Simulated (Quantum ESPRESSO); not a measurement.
**Iridium (Fm-3m): phonons by linear response**

It takes space group Fm-3m (No. 225, cubic). The conventional cell has a = 3.809 Å, b = 3.809 Å, c = 3.809 Å, α = 90.00°, β = 90.00°, γ = 90.00°. Nearest to Ir lie 12 Ir at 2.69 Å.

```
CELL_PARAMETERS angstrom
0.00000 1.90465 1.90465
1.90465 0.00000 1.90465
1.90465 1.90465 0.00000
ATOMIC_POSITIONS crystal
Ir 0.00000 0.00000 0.00000
```

- method: DFT LDA, scalar-relativistic, plane waves, PseudoDojo norm-conserving pseudopotentials
- program: Quantum ESPRESSO 7.5
- settings of one run: cutoff 68 Ry, 16×16×16 k-mesh, Marzari-Vanderbilt occupations, smearing width 0.02 Ry, response threshold 1.00e-18, 4×4×4 q-mesh
- notes: The database entry behind the starting cell differs from later determinations by our own check (0.1 to 0.3 % short, probably kX units). Spin-orbit coupling is left out, which can matter for the heavy elements here. In a metal the frequencies hang on the k mesh and the smearing, most of all near Kohn anomalies.
- space group after relaxation: Fm-3m
- volume per atom: 13.8 Å³
- q mesh: 4×4×4
- lowest mode on the q mesh (acoustic ones at the zone centre apart): 86.2 cm⁻¹
- zero-point energy per atom: 27.3 meV
- heat capacity at 300 K: 23.9 J/(mol atoms K)
- vibrational entropy at 300 K: 35.0 J/(mol atoms K)
- imaginary modes on the q mesh: none

Iridium (Fm-3m) is dynamically stable on the 4×4×4 mesh; its spectrum reaches 203 cm⁻¹. These are harmonic frequencies at zero temperature: anharmonic shifts and linewidths and thermal expansion are left out.

Measured cost of this study's runs, whether or not they are used above (LDA, Ir, 1 atom), on shared hosts:

| program | run | k-mesh | cutoff | q-mesh | hardware | runs | wall time |
| --- | --- | --- | --- | --- | --- | --- | --- |
| Quantum ESPRESSO's pw.x | SCF | 8×8×8 | 68 Ry | – | 4 MPI ranks of Arm Neoverse V1 | 1 | 1.9 s |
| Quantum ESPRESSO's pw.x | cell relaxation | 16×16×16 | 82 Ry | – | 4 MPI ranks of Arm Neoverse V1 | 1 | 34 s |
| Quantum ESPRESSO's pw.x | SCF | 16×16×16 | 68 Ry | – | 4 MPI ranks of Arm Neoverse V1 | 1 | 7.9 s |
| Quantum ESPRESSO's ph.x | phonons by linear response | 16×16×16 | 68 Ry | 4×4×4 | 4 MPI ranks of Arm Neoverse V1 | 1 | 55 min |
| Quantum ESPRESSO's q2r.x | real-space force constants | 16×16×16 | 68 Ry | 4×4×4 | 1 thread of Arm Neoverse V1 | 1 | 0.47 s |
| Quantum ESPRESSO's matdyn.x | phonon dispersion | 16×16×16 | 68 Ry | 4×4×4 | 1 thread of Arm Neoverse V1 | 2 | 0.46 to 0.47 s each |
| Quantum ESPRESSO's matdyn.x | phonon density of states | 16×16×16 | 68 Ry | 4×4×4 | 1 thread of Arm Neoverse V1 | 1 | 3.8 s |

Each time is that of one step. Some steps read the files of earlier runs, which need not all be listed here.

[Host names and launcher messages were left out of these logs when they were recorded.]

[Logs are printed without paths, hosts, clocks, repeated set-up lines and the standing remarks that a program may print on its own settings, such as how far it seeks lower states.]

[Hosts, paths, dates, database ids (printed as entryN), source tags and the programs' standing remarks are cut or masked in the printed files.]
